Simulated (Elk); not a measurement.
# Electronic structure of magnetic SrFeO3

Aim: the bands and densities of states of SrFeO3 in the lowest state of several starts.

Method: PBE with U = 4.50 eV on Fe d; all-electron APW+lo, Dirac cores, scalar-relativistic bands, in Elk 11.2.3 (patched build).

### 1. The starting structure

Symmetry: Pm-3m, No. 221, cubic system. Conventional cell: a = 3.829 Å, b = 3.829 Å, c = 3.829 Å, α = 90.00°, β = 90.00°, γ = 90.00°. Sr has 12 O at 2.71 Å nearest. Nearest to Fe lie 6 O at 1.91 Å. Nearest to O lie 2 Fe at 1.91 Å and 4 Sr at 2.71 Å. Farther neighbours and most contacts between anions are not listed.

The cell comes from a database of computed structures and need not be the stable phase.

### 2. The magnetic state

Bands and densities of states are read from a converged potential, so the magnetic state comes first.

This is the lowest of the starts that converged (ferro +).

The last three numbers of an atom's line are a seed field in its sphere. It points against the wanted moment and shrinks by the factor reducebf each loop.

The input, elk.in:

```
tasks
  0
  33
  73

xctype
  20

rgkmax
  7.0

nempty
  12

swidth
  0.000735

reducebf
  0.6

epsengy
  1e-05

maxscl
  100

lmaxi
  3

spinpol
  .true.

sppath
  './'

avec
  7.23540945153 0.00000000000 0.00000000000
  0.00000000000 7.23540945153 0.00000000000
  0.00000000000 0.00000000000 7.23540945153

atoms
  3
  'Sr.in'
  1
  0.0000000000 0.0000000000 0.0000000000   0.000000 0.000000 0.000000
  'Fe.in'
  1
  0.5000000000 0.5000000000 0.5000000000   0.000000 0.000000 -0.400000
  'O.in'
  3
  0.0000000000 0.5000000000 0.5000000000   0.000000 0.000000 0.000000
  0.5000000000 0.0000000000 0.5000000000   0.000000 0.000000 0.000000
  0.5000000000 0.5000000000 0.0000000000   0.000000 0.000000 0.000000

ngridk
  8 8 8

dft+u
  1 1
  2 2 0.165372 0.000000

plot3d
  0 0 0
  1 0 0
  0 1 0
  0 0 1
  20 20 20
```

Started as:

```bash
$ OMP_NUM_THREADS=2 elk
```

Numbers of over 12 decimals in the logs are rounded to 6 here.

Output:

```text
Warning(gndstate): forces or DFT+U at lmaxo under 8 : 6
  [figures from our tests cut]: type lmaxo 8 and lmaxapw 10

--- INFO.OUT ---
┌─────────────────────────┐
│ Elk code version 11.2.3 │
└─────────────────────────┘

All units are atomic (Hartree, Bohr, etc.)

┌─────────────────────────────────────────────────┐
│ Ground-state run starting from atomic densities │
└─────────────────────────────────────────────────┘

Lattice vectors :
   7.235409452       0.000000000       0.000000000
   0.000000000       7.235409452       0.000000000
   0.000000000       0.000000000       7.235409452

Species : 1 (Sr)
 parameters loaded from : Sr.in
 name : strontium
 nuclear charge    :   -38.00000000
 electronic charge :    38.00000000
 atomic mass :    159721.4892
 muffin-tin radius :    2.600000000
 number of radial points in muffin-tin :   1193
 inner part over the whole radius :   0.9909106339E-02
 number on inner part of muffin-tin    :    847
 approximate nuclear radius :   0.8067967193E-04
 number of mesh points to nuclear radius :    415
 atomic positions (lattice), magnetic fields (Cartesian) :
  1 :   0.00000000  0.00000000  0.00000000    0.00000000  0.00000000  0.00000000

Species : 2 (Fe)
 parameters loaded from : Fe.in
 name : iron
 nuclear charge    :   -26.00000000
 electronic charge :    26.00000000
 atomic mass :    101799.2075
 muffin-tin radius :    2.038688415
 number of radial points in muffin-tin :    993
 inner part over the whole radius :   0.9910363824E-02
 number on inner part of muffin-tin    :    697
 approximate nuclear radius :   0.7160107270E-04
 number of mesh points to nuclear radius :    335
 atomic positions (lattice), magnetic fields (Cartesian) :
  1 :   0.50000000  0.50000000  0.50000000    0.00000000  0.00000000 -0.40000000

Species : 3 (O)
 parameters loaded from : O.in
 name : oxygen
 nuclear charge    :   -8.000000000
 electronic charge :    8.000000000
 atomic mass :    29165.12205
 muffin-tin radius :    1.529016311
 number of radial points in muffin-tin :    593
 inner part over the whole radius :   0.9975473927E-02
 number on inner part of muffin-tin    :    406
 approximate nuclear radius :   0.5115538663E-04
 number of mesh points to nuclear radius :    175
 atomic positions (lattice), magnetic fields (Cartesian) :
  1 :   0.00000000  0.50000000  0.50000000    0.00000000  0.00000000  0.00000000
  2 :   0.50000000  0.00000000  0.50000000    0.00000000  0.00000000  0.00000000
  3 :   0.50000000  0.50000000  0.00000000    0.00000000  0.00000000  0.00000000

Total number of atoms per unit cell :    5
Total muffin-tin volume :    154.0357206
 ratio of muffin-tin to unit cell volume :   0.4066606083

Spin treatment :
 spin-polarised
 global magnetic field (Cartesian) :    0.000000000       0.000000000       0.000000000
 collinear magnetisation in z-direction

Number of Bravais lattice symmetries :   48
Number of crystal symmetries         :   48
Crystal has inversion symmetry
Real symmetric eigensolver will be used

k-point grid :      8     8     8
k-point offset :    0.000000000       0.000000000       0.000000000
k-point set is reduced with full crystal symmetry group
Total number of k-points :       35

Muffin-tin radius times maximum |G+k| :    7.000000000
 using average radius
Maximum |G+k| for APW functions       :    3.793734710
Maximum (1/2)|G+k|²                   :    7.196211524
Maximum |G| for potential and density :    12.00000000
Constant for pseudocharge density :    8
 order of it for each species :   15  15  15
 order of it for pair densities of each species (exact exchange by exxq0 0: 15) :   15  12   5
Radial integration step length :    1

G-vector grid sizes :     28    28    28
Number of G-vectors :    11067

Maximum angular momentum used for
 APW functions            :    8
 outer part of muffin-tin :    6
 inner part of muffin-tin :    3

Number of empty states         :     60
Total number of valence states :    166
Total number of core states    :     44

Third-order local-orbitals added for an l without core states : T
Total number of local-orbitals :     55

Exchange-correlation functional :     20     0     0
 Perdew-Burke-Ernzerhof, Phys. Rev. Lett. 77, 3865 (1996)
 gradient requirement :    1
 generalised gradient approximation (GGA)

DFT+U calculation
 fully localised limit (FLL)
 see Phys. Rev. B 52, R5467 (1995)
 species : 2 (Fe), l = 2, U =   0.16537200, J =   0.00000000

Smearing type :    3
 Fermi-Dirac
Smearing width :   0.7350000000E-03
Effective electronic temperature (K) :    232.0946432

Mixing type :    3
 Broyden mixing, J. Phys. A: Math. Gen. 17, L317 (1984)

Kohn-Sham potential initialised from atomic data

┌──────────────────────────────┐
│ Self-consistent loop started │
└──────────────────────────────┘

┌─────────────────┐
│ Loop number : 1 │
└─────────────────┘

Energies :
 Fermi                       :     0.170903
 sum of occupied eigenvalues :     -2727.6980263952
 electron kinetic            :      4785.9981544093
 core electron kinetic       :      4553.6179110570
 Coulomb                     :     -9278.3260847402
 Coulomb potential           :     -7274.7251008810
 nuclear-nuclear             :     -659.97597515106
 electron-nuclear            :     -9977.6112926103
 Hartree                     :      1359.2611830212
 Madelung                    :     -5640.9635342996
 xc potential                :     -238.79362179152
 xc effective B-field        :    -0.246789
 external B-field            :      0.000000
 exchange                    :     -182.90257456340
 correlation                 :     -3.907057
 DFT+U                       :     0.265071
 electron entropic           :    -0.93381622851839E-04
 total energy                :     -4678.8725843565
 (external B-field energy excluded from total)

Density of states at Fermi energy :    53.65472999
 (states/Hartree/unit cell)

Estimated indirect band gap :   0.1334140198E-02
 from k-point 7 to k-point 8
Estimated direct band gap   :   0.4574178508E-02
 at k-point 6

Charges :
 core                        :    44.00000000
 valence                     :    44.00000000
 interstitial                :    6.902505857
 muffin-tins (core leakage)
  species : 1 (Sr)
   atom 1                    :    35.92256811     (  0.2927481798E-04)
  species : 2 (Fe)
   atom 1                    :    22.94304402     ( -0.2164175203E-06)
  species : 3 (O)
   atom 1                    :    7.410627338     ( -0.9383390953E-08)
   atom 2                    :    7.410627338     ( -0.9383390953E-08)
   atom 3                    :    7.410627338     ( -0.9383390953E-08)
 total in muffin-tins        :    81.09749414
 total calculated charge     :    87.99952168
 total charge                :    88.00000000
 error                       :   0.4783177545E-03

Moments :
 interstitial                :   0.2225045510
 muffin-tins
  species : 1 (Sr)
   atom 1                    :   0.6883303907E-02
  species : 2 (Fe)
   atom 1                    :    3.309471113
  species : 3 (O)
   atom 1                    :   0.5976515019E-01
   atom 2                    :   0.5976515019E-01
   atom 3                    :   0.5976515019E-01
 total in muffin-tins        :    3.495649868
 total moment                :    3.718154419

[... earlier loops left out ...]

┌──────────────────┐
│ Loop number : 25 │
└──────────────────┘

Energies :
 Fermi                       :     0.256123
 sum of occupied eigenvalues :     -2717.9679481671
 electron kinetic            :      4790.8497106274
 core electron kinetic       :      4552.9571377291
 Coulomb                     :     -9282.7079208536
 Coulomb potential           :     -7265.9563567965
 nuclear-nuclear             :     -659.97597515106
 electron-nuclear            :     -9994.9617407622
 Hartree                     :      1372.2297950596
 Madelung                    :     -5649.7297424554
 xc potential                :     -242.55967075475
 xc effective B-field        :    -0.301631
 external B-field            :      0.000000
 exchange                    :     -183.00709884250
 correlation                 :     -3.927719
 DFT+U                       :     0.352256
 electron entropic           :    -0.12268900392770E-04
 total energy                :     -4678.4407848438
 (external B-field energy excluded from total)

Density of states at Fermi energy :    5.539124989
 (states/Hartree/unit cell)

Estimated indirect band gap :   0.4165994261E-02
 from k-point 9 to k-point 18
Estimated direct band gap   :   0.1954197024E-01
 at k-point 31

Charges :
 core                        :    44.00000000
 valence                     :    44.00000000
 interstitial                :    7.194888472
 muffin-tins (core leakage)
  species : 1 (Sr)
   atom 1                    :    36.03303370     (  0.2842160257E-04)
  species : 2 (Fe)
   atom 1                    :    23.95473051     ( -0.2164210500E-06)
  species : 3 (O)
   atom 1                    :    6.939115774     ( -0.2376018937E-08)
   atom 2                    :    6.939115774     ( -0.2376018937E-08)
   atom 3                    :    6.939115774     ( -0.2376018937E-08)
 total in muffin-tins        :    80.80511153
 total calculated charge     :    87.99970125
 total charge                :    88.00000000
 error                       :   0.2987524528E-03

Moments :
 interstitial                :   0.1365128484
 muffin-tins
  species : 1 (Sr)
   atom 1                    :   0.8993644916E-02
  species : 2 (Fe)
   atom 1                    :    3.691708328
  species : 3 (O)
   atom 1                    :   0.5425774423E-01
   atom 2                    :   0.5425774423E-01
   atom 3                    :   0.5425774423E-01
 total in muffin-tins        :    3.863475206
 total moment                :    3.999988054

┌──────────────────────────────┐
│ Self-consistent loop stopped │
└──────────────────────────────┘

Warning : forces or DFT+U at lmaxo under 8 : 6

Wrote STATE.OUT
```

The job ended after 8.2 min (2 threads of Arm Neoverse V2, shared host; peak memory 0.26 GiB).

Spin moment in the muffin-tin sphere by atom:

| atom | spin moment in the muffin-tin sphere (μB) |
| --- | --- |
| Sr1 | 0.01 |
| Fe2 | 3.69 |
| O3 | 0.05 |
| O4 | 0.05 |
| O5 | 0.05 |

Numbers from this step:

| Quantity | Value |
| --- | --- |
| density of states at the Fermi level | 0.2036 states/eV/cell |
| moment between the spheres | 0.1365 μB |
| magnetization | 4.000 μB |
| final state | ferromagnetic |

### 3. Levels along a path and on the mesh

The potential is kept. Point names follow a standard table for this cell's lattice and can differ from other conventions. The density of states is interpolated from the levels on the mesh (so its value at the Fermi level can differ from the smeared one of the ground-state run), and the bands are solved anew along a path of special points.

Edit elk.in of step 2 so:

```diff
@@ -1,5 +1,5 @@
 tasks
-  0
-  33
-  73
+  10
+  20
+  15
 
@@ -47,3 +47,3 @@
   1
-  0.5000000000 0.5000000000 0.5000000000   0.000000 0.000000 -0.400000
+  0.5000000000 0.5000000000 0.5000000000   0.000000 0.000000 -0.000400
   'O.in'
@@ -61,7 +61,14 @@
 
-plot3d
-  0 0 0
-  1 0 0
-  0 1 0
-  0 0 1
-  20 20 20
+wplot
+  300 60 1
+  -0.35000 0.25000
+
+plot1d
+  7 84
+  0.00000000 0.00000000 0.00000000
+  0.00000000 0.50000000 0.00000000
+  0.50000000 0.50000000 0.00000000
+  0.00000000 0.00000000 0.00000000
+  0.50000000 0.50000000 0.50000000
+  0.00000000 0.50000000 0.00000000
+  0.50000000 0.50000000 0.50000000
```

Started as:

```bash
$ OMP_NUM_THREADS=2 elk
```

Output:

```text
┌─────────────────────────────────┐
│ Elk code version 11.2.3 started │
└─────────────────────────────────┘

Info(readinput): the functional depends on the density's gradient
 muffin-tin radial points multiplied by    2.00000
 (not where nrmtscf is given)

┌───────────────────┐
│ Current task : 10 │
└───────────────────┘
Info(checkmt): changed muffin-tin radius of species 2 (Fe) from   2.4000 to   2.0387
Info(checkmt): changed muffin-tin radius of species 3 (O) from   1.8000 to   1.5290

Info(writedos):
 Total density of states written to TDOS.OUT

 Partial density of states written to PDOS_Sss_Aaaaa.OUT
 for all species and atoms

 Spin-quantisation axis :    0.000000000       0.000000000       1.000000000

 Eigenvalues of a random matrix symmetrised with the site
 symmetries in the Yₗₘ basis written to ELMIREP.OUT for all
 species and atoms. Degenerate eigenvalues correspond to
 irreducible representations of each site symmetry group

 Interstitial density of states written to IDOS.OUT

 Fermi energy is at zero in plots

 DOS units are states/Hartree/unit cell

┌───────────────────┐
│ Current task : 20 │
└───────────────────┘

Info(bandstr):
 Band structure plot written to BAND.OUT

 Fermi energy is at zero in plot

 Vertex location lines written to BANDLINES.OUT

┌───────────────────┐
│ Current task : 15 │
└───────────────────┘

Info(writelsj):
 muffin-tin L, S and J expectation values written to LSJ.OUT

┌──────────────────┐
│ Elk code stopped │
└──────────────────┘
```

Run time: 3.1 min. Hardware: 2 threads; peak memory 0.43 GiB; 5.5 min of CPU time.

Electronic bands along the path, in eV, zero at the Fermi level; # counts the bands kept:

| point | up #11 | up #12 | up #13 | up #14 | down #7 | down #8 | down #9 | down #10 |
| --- | --- | --- | --- | --- | --- | --- | --- | --- |
| Γ | -1.60 | -0.87 | -0.87 | -0.87 | -0.78 | -0.77 | -0.77 | 0.78 |
| 0.45 of the way | -1.59 | -0.96 | -0.96 | -0.93 | -1.78 | -1.05 | -1.05 | 0.82 |
| X | -1.38 | -1.23 | -1.23 | -0.58 | -2.22 | -1.28 | -1.28 | 0.87 |
| 0.55 of the way | -1.54 | -1.52 | -0.82 | 1.04 | -2.07 | -1.77 | -0.72 | 1.79 |
| M | -1.71 | -1.71 | -0.45 | 1.92 | -1.79 | -1.78 | -0.22 | 2.29 |
| halfway | -1.65 | -1.29 | -1.14 | 0.31 | -1.73 | -1.58 | -0.93 | 1.64 |
| Γ | -1.60 | -0.87 | -0.87 | -0.87 | -0.78 | -0.77 | -0.77 | 0.78 |
| halfway | -1.80 | -1.02 | 0.23 | 0.23 | -1.15 | -1.15 | -0.80 | 1.91 |
| R | -0.37 | -0.37 | 1.93 | 1.93 | -0.14 | -0.14 | -0.14 | 2.71 |
| halfway | -1.12 | -0.77 | 0.10 | 1.08 | -1.17 | -1.02 | -0.69 | 2.04 |
| X | -1.38 | -1.23 | -1.23 | -0.58 | -2.22 | -1.28 | -1.28 | 0.87 |
| 0.47 of the way | -1.17 | -0.82 | -0.07 | 0.97 | -1.24 | -1.10 | -0.78 | 1.95 |
| R | -0.37 | -0.37 | 1.93 | 1.93 | -0.14 | -0.14 | -0.14 | 2.71 |

The density of states has structure finer than the step of the table below, so its rows give means over 1 eV, whole bins alone (the curve runs from -9.52 to 6.75 eV). Peaks (eV: height): up -6.9: 6.46, -4.4: 1.23, -2.1: 5.19, -1.6: 3.61; down -5.5: 0.946, -4.2: 4.66, -1.4: 3.48, 2.2: 5.37; Sr1 p up -7.0: 0.049, -2.1: 0.167; Sr1 p down -4.2: 0.0485, -3.6: 0.0462, -1.6: 0.0346, 2.4: 0.007; Fe2 d up -6.9: 4.99, -2.1: 0.650.

Table of density of states by energy, zero at the Fermi level; means over each step; 7 of 8 lines; values in states/eV/cell:

| energy (eV) | up | down | Sr1 p up | Sr1 p down | Fe2 d up | Fe2 d down | O3 p up |
| --- | --- | --- | --- | --- | --- | --- | --- |
| -9 | 0 | 0 | 0 | 0 | 0 | 0 | 0 |
| -8 | 0.690 | 0 | 9.1e-4 | 0 | 0.429 | 0 | 0.0525 |
| -7 | 3.75 | 0.0173 | 0.0232 | 0 | 2.76 | 7.4e-5 | 0.136 |
| -6 | 0.624 | 0.575 | 0.00118 | 1.5e-4 | 0.302 | 0.0429 | 0.0531 |
| -5 | 0.533 | 1.09 | 0.00117 | 0.00411 | 0.119 | 0.231 | 0.0725 |
| -4 | 0.538 | 2.24 | 0.00318 | 0.0313 | 0.0541 | 0.240 | 0.0890 |
| -3 | 1.14 | 1.39 | 0.00844 | 0.0265 | 0.255 | 0.170 | 0.160 |
| -2 | 3.08 | 1.42 | 0.0507 | 0.0154 | 0.341 | 0.0775 | 0.567 |
| -1 | 2.33 | 1.99 | 0.00986 | 0.0140 | 0.142 | 0.0606 | 0.516 |
| 0 | 0.648 | 0.286 | 0.00122 | 1.6e-4 | 0.138 | 6.4e-4 | 0.126 |
| 1 | 0.504 | 0.428 | 1.8e-4 | 1.4e-4 | 0.159 | 0.339 | 0.0896 |
| 2 | 0.166 | 2.90 | 0 | 0.00326 | 0.0564 | 2.27 | 0.0309 |
| 3 | 0 | 0.770 | 0 | 8.6e-4 | 0 | 0.579 | 0 |
| 4 | 0 | 0.561 | 0 | 1.7e-5 | 0 | 0.377 | 0 |
| 5 | 0 | 0.338 | 0 | 0 | 0 | 0.217 | 0 |
| 6 | 0.00204 | 7.3e-4 | 0 | 0 | 0 | 0 | 6.3e-6 |

### 4. Summary of results

| Quantity | Value |
| --- | --- |
| state | ferromagnetic |
| largest moment | 3.69 μB |

What this shows: Right at the Fermi level (the table gives means over its steps) the density of states is 0.61 states/eV a cell for spin up and 0 for spin down: one channel has a gap there. Within the window shown, the centres of the Fe2 d states of the two spins lie 6.9 eV apart, a rough measure of the splitting of the spins, to which the U adds. The state is the lowest of the starts that converged; no opposed start was among them. These are Kohn–Sham levels without spin–orbit coupling. With a GGA and lmaxo under 10 this build's totals carry angular errors that reach some ten meV an atom in oxides, so smaller differences are in doubt. Under a U a part-filled d shell can order its orbitals; no such lower state was searched for, and the cell's symmetry can forbid it.

[Logs and program files are shortened in this print: banners, set-up blocks, solver, clock and traceback lines can be left out without a mark of their own.]

[Logs are printed without paths, hosts, clocks, repeated set-up lines and the standing remarks that a program may print on its own settings, such as how far it seeks lower states.]

[Hosts, paths, dates, database ids (printed as entryN), source tags and the programs' standing remarks are cut or masked in the printed files.]

[Where a cell is said to come from a database of computed structures, the database is the Materials Project.]
